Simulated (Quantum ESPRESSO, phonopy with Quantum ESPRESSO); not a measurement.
## PbF2 (Fluorocronite): linear response and finite displacements

Wanted: force constants of PbF2 (Fluorocronite) by two methods.

Program: Quantum ESPRESSO 7.5. Level of theory: DFT LDA, scalar-relativistic, plane waves, PseudoDojo norm-conserving pseudopotentials. Results are calculated unless marked as measured.

Most raw output is cut from this account.

The database entry behind the starting cell differs from later determinations by our own check (0.1 to 0.3 % short, probably kX units), so it need not match the best structure at ambient conditions.

### 1. The structure

The structure is cubic, space group Fm-3m (No. 225). The conventional cell has a = 5.927 Å, b = 5.927 Å, c = 5.927 Å, α = 90.00°, β = 90.00°, γ = 90.00°. Nearest to Pb lie 8 F at 2.57 Å. Nearest to F lie 4 Pb at 2.57 Å. Farther neighbours and most contacts between anions are not listed.

Coordinates:

```
Pb F
1.0
    -2.96366    0.00000    2.96366
     0.00000    2.96366    2.96366
    -2.96366    2.96366    0.00000
Pb F
1 2
Direct
  0.00000 0.00000 0.00000
  0.75000 0.75000 0.75000
  0.25000 0.25000 0.25000
```

### 2. A probe with smearing

Before anything dear is run, a loose run with smearing shows whether this is a metal and how far the cell is from rest.

File probe.in:

```
&control
   calculation = 'scf'
   prefix = 'x'
   outdir = './tmp'
   pseudo_dir = './pseudo'
   tprnfor = .true.
   tstress = .true.
   verbosity = 'high'
/
&system
   ibrav = 2
   celldm(1) = 11.20101145
   nat = 3
   ntyp = 2
   ecutwfc = 84.0
   occupations = 'smearing'
   smearing = 'gaussian'
   degauss = 0.01
/
&electrons
   conv_thr = 1.0d-07
   mixing_beta = 0.7
   electron_maxstep = 100
/
ATOMIC_SPECIES
 Pb    207.2000  Pb.upf
 F      18.9984  F.upf
ATOMIC_POSITIONS crystal
 Pb     0.000000000   0.000000000   0.000000000
 F      0.750000000   0.750000000   0.750000000
 F      0.250000000   0.250000000   0.250000000
K_POINTS automatic
 6 6 6 0 0 0
```

On the command line:

```sh
$ OMP_NUM_THREADS=1 mpirun -n 4 pw.x -nk 4 -in probe.in > probe.out
```

Elapsed: 3.8 s, on 4 MPI ranks of Intel Xeon 6975P-C (Granite Rapids), shared host; 14 s of CPU time.

Read from the output:

* volume per atom: 17.35 Å³
* pressure: -4.54 GPa
* gap on the k-mesh: 4.286 eV

A gap of 4.3 eV opens on this mesh, so the crystal is taken as an insulator; the start stands at -4.5 GPa.

### 3. Relaxation

The relaxation runs at a cutoff a fifth above that of the response, since stress converges more slowly with the basis than frequencies do. Forces and stress are brought to rest with tight thresholds.

File relax.in:

```
&control
   calculation = 'vc-relax'
   prefix = 'x'
   outdir = './tmp'
   pseudo_dir = './pseudo'
   tprnfor = .true.
   tstress = .true.
   forc_conv_thr = 2.0d-05
   etot_conv_thr = 1.0d-07
   nstep = 40
/
&system
   ibrav = 2
   celldm(1) = 11.20101145
   nat = 3
   ntyp = 2
   ecutwfc = 101
   occupations = 'fixed'
   nbnd = 16
/
&electrons
   conv_thr = 1.0d-11
   mixing_beta = 0.7
   electron_maxstep = 100
/
&ions
/
&cell
   press_conv_thr = 0.2
/
ATOMIC_SPECIES
 Pb    207.2000  Pb.upf
 F      18.9984  F.upf
ATOMIC_POSITIONS crystal
 Pb     0.000000000   0.000000000   0.000000000
 F      0.750000000   0.750000000   0.750000000
 F      0.250000000   0.250000000   0.250000000
K_POINTS automatic
 6 6 6 0 0 0
```

On the command line:

```sh
$ OMP_NUM_THREADS=1 mpirun -n 4 pw.x -nk 4 -in relax.in > relax.out
```

Wall time 26 s (4 MPI ranks); 1.7 min of CPU time.

Relaxation path:

```
step  energy less that of the first step (eV)  largest force (eV/Å)  pressure (GPa)  volume (Å³)
   1                                   0.0000                0.0000           -4.54        52.06
   2                                  -0.0280                0.0000           -2.92        50.87
   3                                  -0.0450                0.0000           -0.09        49.11
   4                                  -0.0450                0.0000            0.01        49.06
   5                                  -0.0450                0.0000            0.00        49.06
   6                                  -0.0449                0.0000            0.00        49.06
```

```
conventional cell, symmetrised  before  after  change
                         a (Å)   5.927  5.811  -2.0 %
                         b (Å)   5.927  5.811  -2.0 %
                         c (Å)   5.927  5.811  -2.0 %
              volume (Å³/atom)   17.35  16.35  -5.8 %
```

The relaxed structure:

```
CELL_PARAMETERS angstrom
-2.90553 0.00000 2.90553
0.00000 2.90553 2.90553
-2.90553 2.90553 0.00000
ATOMIC_POSITIONS crystal
Pb 0.00000 0.00000 0.00000
F 0.75000 0.75000 0.75000
F 0.25000 0.25000 0.25000
```

The last row of the table of steps is pw.x's closing run on a basis chosen anew for the final cell, so its energy can jump.

Numbers from this step:

```yaml
volume_per_atom: 16.35 Å³
pressure: 0 GPa
gap_on_the_k_mesh: 4.283 eV
```

The volume changes by -5.8 % from the cell with which this run began.

### 4. Self-consistent run for the response

The response is built on this ground state, so it is converged far tighter than an energy would need. With a gap, occupations are fixed, which also allows the response to an electric field.

File scf.in:

```
&control
   calculation = 'scf'
   prefix = 'x'
   outdir = './tmp'
   pseudo_dir = './pseudo'
   tprnfor = .true.
   tstress = .true.
/
&system
   ibrav = 2
   celldm(1) = 10.98130646
   nat = 3
   ntyp = 2
   ecutwfc = 84.0
   occupations = 'fixed'
   nbnd = 16
/
&electrons
   conv_thr = 1.0d-12
   mixing_beta = 0.7
   electron_maxstep = 100
/
ATOMIC_SPECIES
 Pb    207.2000  Pb.upf
 F      18.9984  F.upf
ATOMIC_POSITIONS crystal
 Pb     0.000000000   0.000000000   0.000000000
 F      0.750000000   0.750000000   0.750000000
 F      0.250000000   0.250000000   0.250000000
K_POINTS automatic
 6 6 6 0 0 0
```

On the command line:

```sh
$ OMP_NUM_THREADS=1 mpirun -n 4 pw.x -nk 4 -in scf.in > scf.out
```

Wall time 4.3 s (4 MPI ranks); 17 s of CPU time.

Numbers from this step:

| Property | Result |
| --- | --- |
| pressure | -0.006000 GPa |

The cell stands at -0.0060 GPa, close enough for phonons.

### 5. Phonons on a q mesh

Linear response treats each wavevector in the unit cell, with no supercell; the 2×2×2 mesh fixes the range of the force constants to be had.

File ph.in:

```
phonons
&inputph
   prefix = 'x'
   outdir = './tmp'
   fildyn = 'x.dyn'
   tr2_ph = 1.0d-18
   epsil = .true.
   ldisp = .true.
   nq1 = 2
   nq2 = 2
   nq3 = 2
/
```

On the command line:

```sh
$ OMP_NUM_THREADS=1 mpirun -n 4 ph.x -nk 4 -in ph.in > ph.out
```

It took 6 min on 4 MPI ranks; 24 min of CPU time.

Numbers from this step:

| Quantity | Value |
| --- | --- |
| miss of the charge sum rule | 0.001010 e |
| largest acoustic frequency at the zone centre before the sum rule | -0.97 cm⁻¹ |
| highest optical zone-centre mode (no LO-TO term) | 261.8 cm⁻¹ |
| lowest optical zone-centre mode | 131.3 cm⁻¹ |
| mean high-frequency dielectric constant | 3.444 |
| largest Born charge in size (third of the trace) | 3.227 e |
| lowest mode on the q mesh (acoustic ones at the zone centre apart) | 51.02 cm⁻¹ |

Frequencies (cm⁻¹) at each irreducible wavevector; negative means imaginary. Frequencies by wavevector:

```
q (fractions)  star  mode 1  mode 2  mode 3  mode 4  mode 5  mode 6  mode 7  mode 8  mode 9
        0 0 0     1   -0.97   -0.97   -0.97   131.3   131.3   131.3   261.8   261.8   261.8
     0 0 -0.5     4   51.02   51.02   118.5   140.6   140.6     174   235.5   235.5   306.5
  0 -0.5 -0.5     3   65.93   65.93   136.1   137.6   162.8   162.8   179.2   179.2   337.9
```

Born charge (rows field, columns displacement), before the sum rule (e), principal values of the symmetric part by kind of site:

```
atom  atoms with these values    low  middle   high   mean
 Pb1                        1   3.23    3.23   3.23   3.23
  F2                        2  -1.61   -1.61  -1.61  -1.61
```

In full for Pb1:

```
3.23 0.00 0.00
0.00 3.23 0.00
0.00 0.00 3.23
```

High-frequency dielectric tensor:

```
3.44 0.00 0.00
0.00 3.44 0.00
0.00 0.00 3.44
```

The acoustic modes at Γ come out as far as 1.0 cm⁻¹ from zero, where they should vanish, a small numerical error; the Born charges miss their sum rule by 0.0010 e, which is good.

### 6. Force constants in real space

The dynamical matrices of the mesh are Fourier-transformed to force constants in real space, after the long-range dipole part is taken out.

File q2r.in:

```
&input
   fildyn = 'x.dyn'
   zasr = 'crystal'
   flfrc = 'x.fc'
/
```

On the command line:

```sh
$ q2r.x < q2r.in > q2r.out
```

Elapsed: 0.59 s, on 1 thread.

### 7. Interpolated phonon bands

From the force constants any wavevector is cheap; points of the mesh come back as solved, but for the sum rule and, in polar crystals, the LO-TO term at Γ; the rest is interpolation.

File matdyn.in:

```
&input
   asr = 'crystal'
   flfrc = 'x.fc'
   flfrq = 'x.freq'
   flvec = 'x.modes'
   q_in_band_form = .true.
   q_in_cryst_coord = .true.
/
8
  0.0000000   0.0000000   0.0000000  12  ! GAMMA
 -0.0000000   0.5000000   0.5000000  12  ! X
 -0.0000000   0.6250000   0.3750000   1  ! U
 -0.3750000   0.3750000   0.0000000  12  ! K
  0.0000000   0.0000000   0.0000000  12  ! GAMMA
 -0.0000000   0.5000000   0.0000000  12  ! L
 -0.2500000   0.5000000   0.2500000  12  ! W
 -0.0000000   0.5000000   0.5000000   1  ! X
```

On the command line:

```sh
$ matdyn.x -in matdyn.in > matdyn.out
```

Wall time 0.6 s (1 thread).

This step gave:

- lowest frequency on the path: 0 cm⁻¹

Matdyn.x, sum rule crystal. The phonon branches at the labelled points (cm⁻¹):

```
    point  branch 1  branch 2  branch 3  branch 4  branch 5  branch 6  branch 7  branch 8  branch 9
        Γ         0         0         0       131       131       262       262       262       334
  halfway        53        53       102       150       150       210       220       220       334
        X        66        66       136       138       163       163       179       179       338
  halfway        65        73       131       139       169       176       177       181       328
        U        64        89       118       142       174       184       186       209       300
jump to K        64        89       118       142       174       184       186       209       300
  halfway        51        62        97       145       185       212       221       230       306
        Γ         0         0         0       131       131       262       262       262       334
  halfway        45        45        89       162       162       225       231       231       318
        L        51        51       118       141       141       174       236       236       306
  halfway        60        82       114       152       162       170       211       245       281
        W        69       104       104       143       175       177       177       252       271
  halfway        67        78       127       140       168       177       180       196       317
        X        66        66       136       138       163       163       179       179       338
```

All branches are real along the path.

### 8. Density of states

Sums over the zone need many more wavevectors than were solved, so the interpolation is sampled on a dense mesh.

File matdyn.in:

```
&input
   asr = 'crystal'
   flfrc = 'x.fc'
   dos = .true.
   fldos = 'x.dos'
   nk1 = 13
   nk2 = 13
   nk3 = 13
   deltaE = 1.0
/
```

On the command line:

```sh
$ matdyn.x -in matdyn.in > matdyn.out
```

Run time: 3.9 s. Hardware: 1 thread.

Read from the output:

```
share of modes beyond 3i cm⁻¹ on the dense interpolated mesh : 0
zero-point energy per atom                                   : 30.6 meV
heat capacity at 300 K                                       : 23.47 J/(mol atoms K)
vibrational entropy at 300 K                                 : 34.79 J/(mol atoms K)
```

The phonon density of states has structure finer than the step of the table below, so its rows give means over 10 cm⁻¹, whole bins alone (the curve runs from 0 to 338 cm⁻¹). Peaks (cm⁻¹: height): total 66.0: 0.0883, 116.0: 0.0640, 150.0: 0.0935, 172.0: 0.103, 230.0: 0.0625, 304.0: 0.0221; F 150.0: 0.0924, 172.0: 0.102, 230.0: 0.0623, 304.0: 0.0216; Pb 66.0: 0.0879, 116.0: 0.0609.

Tetrahedra. The phonon density of states by wavenumber; means over each step; values in 1/cm⁻¹/cell:

```
wavenumber (cm⁻¹)    total        F       Pb
               10   9.2e-5   1.3e-5   7.6e-5
               20   7.2e-4   9.0e-5   6.3e-4
               30  0.00258   2.5e-4  0.00233
               40  0.00796   4.9e-4  0.00747
               50   0.0334   9.1e-4   0.0325
               60   0.0752   8.3e-4   0.0744
               70   0.0413   4.1e-4   0.0409
               80   0.0247   4.2e-4   0.0243
               90   0.0220   5.2e-4   0.0215
              100   0.0122   7.1e-4   0.0115
              110   0.0420  0.00172   0.0403
              120   0.0304  0.00128   0.0291
              130  0.00729   5.2e-4  0.00676
              140   0.0173   0.0167   6.5e-4
              150   0.0773   0.0764   9.6e-4
              160   0.0377   0.0371   6.9e-4
              170   0.0750   0.0741   8.5e-4
              180   0.0615   0.0610   5.4e-4
              190   0.0367   0.0365   2.5e-4
              200   0.0322   0.0320   1.5e-4
              210   0.0314   0.0313   1.0e-4
              220   0.0336   0.0336   8.4e-5
              230   0.0480   0.0479   1.4e-4
              240   0.0392   0.0390   2.1e-4
              250  0.00809  0.00807   1.9e-5
              260  0.00144  0.00144        0
              270  0.00127  0.00127   7.5e-6
              280   0.0136   0.0135   1.1e-4
              290   0.0172   0.0170   2.1e-4
              300   0.0202   0.0198   4.0e-4
              310   0.0183   0.0176   6.8e-4
              320   0.0160   0.0151   8.9e-4
              330   0.0129   0.0120   8.7e-4
```

Harmonic thermodynamic functions per atom, summed over the density of states scaled to three modes an atom; melting is ignored. Thermodynamic functions:

```
T (K)  F_vib (meV/atom)  S (J/mol-atom/K)  C_V (J/mol-atom/K)
    0              30.6                 0                   0
   50             29.94               4.1               7.604
  100             25.72             12.21               15.93
  200               5.7             25.57               21.86
  300            -25.84             34.79               23.47
  400            -65.61             41.64               24.09
  500            -111.7             47.05               24.39
  600            -162.8             51.51               24.56
  700            -218.2             55.31               24.66
  800            -277.3             58.61               24.73
  900            -339.6             61.52               24.77
 1000            -404.7             64.13                24.8
```

At 300 K the heat capacity has reached 94 % of the Dulong-Petit value.

### 9. Modes with the sum rule

A rigid shift of the crystal must cost nothing, but grids and finite bases break this; the acoustic sum rule is imposed before the matrix is diagonalised again. With Born charges the intensities follow, and the static dielectric tensor.

File dynmat.in:

```
&input
   fildyn = 'x.dyn1'
   asr = 'simple'
   fileig = 'dynmat.eig'
   lperm = .true.
/
```

On the command line:

```sh
$ dynmat.x -in dynmat.in > dynmat.out
```

The job ended after 0.57 s (1 thread).

This step gave:

```yaml
mean_static_dielectric_constant: 22.31
```

Unit eigenvectors of the mass-weighted matrix after the sum rule; no LO-TO term. Modes at Γ, with each element's share of the kinetic energy:

```
mode  frequency (cm⁻¹)  symmetry  Pb %  F %
   1               0.0  acoustic    85   15
   2               0.0  acoustic    85   15
   3               0.0  acoustic    85   15
   4             131.3       T1u    15   85
   5             131.3       T1u    15   85
   6             131.3       T1u    15   85
   7             261.8       T2g     0  100
   8             261.8       T2g     0  100
   9             261.8       T2g     0  100
```

Displacements in mode 5 (131.3 cm⁻¹), the largest set to 1:
```
Pb1  0.00 -0.04 -0.18
F2  -0.02  0.23  1.00
F3  -0.02  0.23  1.00
```

Displacements in mode 8 (261.8 cm⁻¹), the largest set to 1:
```
Pb1  0.00  0.00  0.00
F2   0.00  0.00  1.00
F3   0.00  0.00 -1.00
```

Degenerate modes summed, no LO-TO term. Infrared lines, with heights relative to the strongest:

```
position (cm⁻¹)  lines merged  label  IR intensity, relative
            131             3    T1u                     100
            262             3    T2g                     0.0
```

Static dielectric tensor (ions relaxed, fixed cell):

```
22.31  0.00  0.00
 0.00 22.31  0.00
 0.00  0.00 22.31
```

The rule moves no optical mode by more than 0.1 cm⁻¹.

### 10. Sum rules set otherwise (asr no)

Without the rule the raw error of the acoustic modes shows.

File dynmat.in:

```
&input
   fildyn = 'x.dyn1'
   asr = 'no'
   fileig = 'dynmat.eig'
   lperm = .true.
/
```

On the command line:

```sh
$ dynmat.x -in dynmat.in > dynmat.out
```

It took 0.57 s on 1 thread.

Zone-centre frequencies as printed; negative means imaginary. Modes:

```
mode  frequency (cm⁻¹)
   1             -0.97
   2             -0.97
   3             -0.97
   4             131.3
   5             131.3
   6             131.3
   7             261.8
   8             261.8
   9             261.8
```

Against the first rule no mode moves by more than 1.0 cm⁻¹.

### 11. Sum rules set otherwise (asr crystal)

The rule can be imposed in more than one way; the choices should agree where the raw error is small.

File dynmat.in:

```
&input
   fildyn = 'x.dyn1'
   asr = 'crystal'
   fileig = 'dynmat.eig'
   lperm = .true.
/
```

On the command line:

```sh
$ dynmat.x -in dynmat.in > dynmat.out
```

The job ended after 0.57 s (1 thread).

Zone-centre frequencies as printed; negative means imaginary. Modes:

```
mode  frequency (cm⁻¹)
   1                 0
   2                 0
   3                 0
   4             131.3
   5             131.3
   6             131.3
   7             261.8
   8             261.8
   9             261.8
```

Against the first rule no mode moves by more than 0.1 cm⁻¹.

### 12. The LO-TO splitting (1 0 0)

A longitudinal polar mode sets up a macroscopic field that stiffens it; the term hangs on the direction from which q goes to zero.

File dynmat.in:

```
&input
   fildyn = 'x.dyn1'
   asr = 'simple'
   fileig = 'dynmat.eig'
   q(1) = 1.0
   q(2) = 0.0
   q(3) = 0.0
/
```

On the command line:

```sh
$ dynmat.x -in dynmat.in > dynmat.out
```

Run time: 0.57 s. Hardware: 1 thread.

Numbers from this step:

- highest mode moved by the LO-TO term: 334.2 cm⁻¹

Zone-centre frequencies as printed; negative means imaginary. Modes:

```
mode  frequency (cm⁻¹)
   1                 0
   2                 0
   3                 0
   4             131.3
   5             131.3
   6             261.8
   7             261.8
   8             261.8
   9             334.2
```

The field moves one mode, from 131 to 334 cm⁻¹; the others stay.

### 13. The dispersion under another sum rule (asr simple)

The sum rule corrects the force constants themselves, so it can shift branches at any wavevector, low ones most.

File matdyn.in:

```
&input
   asr = 'simple'
   flfrc = 'x.fc'
   flfrq = 'x.freq'
   flvec = 'x.modes'
   q_in_band_form = .true.
   q_in_cryst_coord = .true.
/
8
  0.0000000   0.0000000   0.0000000   8  ! GAMMA
 -0.0000000   0.5000000   0.5000000   8  ! X
 -0.0000000   0.6250000   0.3750000   1  ! U
 -0.3750000   0.3750000   0.0000000   8  ! K
  0.0000000   0.0000000   0.0000000   8  ! GAMMA
 -0.0000000   0.5000000   0.0000000   8  ! L
 -0.2500000   0.5000000   0.2500000   8  ! W
 -0.0000000   0.5000000   0.5000000   1  ! X
```

On the command line:

```sh
$ matdyn.x -in matdyn.in > matdyn.out
```

The job ended after 0.59 s (1 thread).

At the labelled points the branches move by no more than 0.2 cm⁻¹.

[end of part 1 of 2]

[Host names and launcher messages were left out of these logs when they were recorded.]

[Logs are printed without paths, hosts, clocks, repeated set-up lines and the standing remarks that a program may print on its own settings, such as how far it seeks lower states.]

[Hosts, paths, dates, database ids (printed as entryN), source tags and the programs' standing remarks are cut or masked in the printed files.]
